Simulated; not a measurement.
System: TlNiF3, space group Pm-3m.

It takes space group Pm-3m (No. 221, cubic). The conventional cell has a = 4.087 Å, b = 4.087 Å, c = 4.087 Å, α = 90.00°, β = 90.00°, γ = 90.00°. Nearest to Tl lie 12 F at 2.89 Å. Nearest to Ni lie 6 F at 2.04 Å. F has 2 Ni at 2.04 Å nearest. F has 2 Ni at 2.04 Å nearest. Farther neighbours and most contacts between anions are not listed.

```
Tl Ni F
1.0
     4.08736    0.00000    0.00000
     0.00000    8.17472    0.00000
     0.00000    4.08736    4.08736
Tl Ni F
2 2 6
Direct
  0.50000 0.00000 0.50000
  0.50000 0.50000 0.50000
  0.00000 0.00000 0.00000
  0.00000 0.50000 0.00000
  0.50000 0.00000 0.00000
  0.50000 0.50000 0.00000
  0.00000 0.25000 0.00000
  0.00000 0.75000 0.00000
  0.00000 0.75000 0.50000
  0.00000 0.25000 0.50000
```

Method: PBE with U = 6 eV on Ni d; plane-wave spin-polarised DFT, collinear, default PAW files, self-consistent single point. Settings: cutoff 420 eV, 8×4×8 k-mesh, Fermi-Dirac occupations, smearing width 0.1 eV, search for lower states off, initial order antiferro q=(0,1/2,1/2) +-, supercell matrix ([1, 0, 0], [0, 2, 0], [0, 1, 1]), start orbitals matrices of the lowest run so far, PAW set soft 2, starting moments 0 0 2 -2 0 0 0 0 0 0 μB. Functional: PBE with U = 6 eV on Ni d. The cell is a computed entry of a database, at its computed volume; whether it is the phase that this substance takes at low temperature was not checked, so the results belong to this structure alone. The program's own search for lower states was off in the run that this rests on.

Question: Predict the site moment.

Opposed moments of equal size cancel, so the cell has no net moment. Symmetry leaves 4 kinds of site among the 10 atoms, and equivalent atoms carry values of equal size. Of the site moment by atom, the largest in size is 1.76 μB, on Ni3.

Site moment by atom:

| atom | site moment (μB) |
| --- | --- |
| Tl1 | 0.00 |
| Tl2 | 0.00 |
| Ni3 | 1.76 |
| Ni4 | -1.76 |
| F5 | 0.04 |
| F6 | -0.04 |
| F7 | 0.00 |
| F8 | 0.00 |
| F9 | 0.00 |
| F10 | 0.00 |

The run (SCF, PBE+U, spin-polarised, TlNiF3, 10 atoms, k-mesh 8×4×8, cutoff 420 eV) took 9.4 s on 4 threads of Arm Neoverse V1, shared host.

[Logs and program files are shortened in this print: banners, set-up blocks, solver, clock and traceback lines can be left out without a mark of their own.]

[Logs are printed without paths, hosts, clocks, repeated set-up lines and the standing remarks that a program may print on its own settings, such as how far it seeks lower states.]

[Hosts, paths, dates, database ids (printed as entryN), source tags and the programs' standing remarks are cut or masked in the printed files.]

[Where a cell is said to come from a database of computed structures, the database is the Materials Project.]
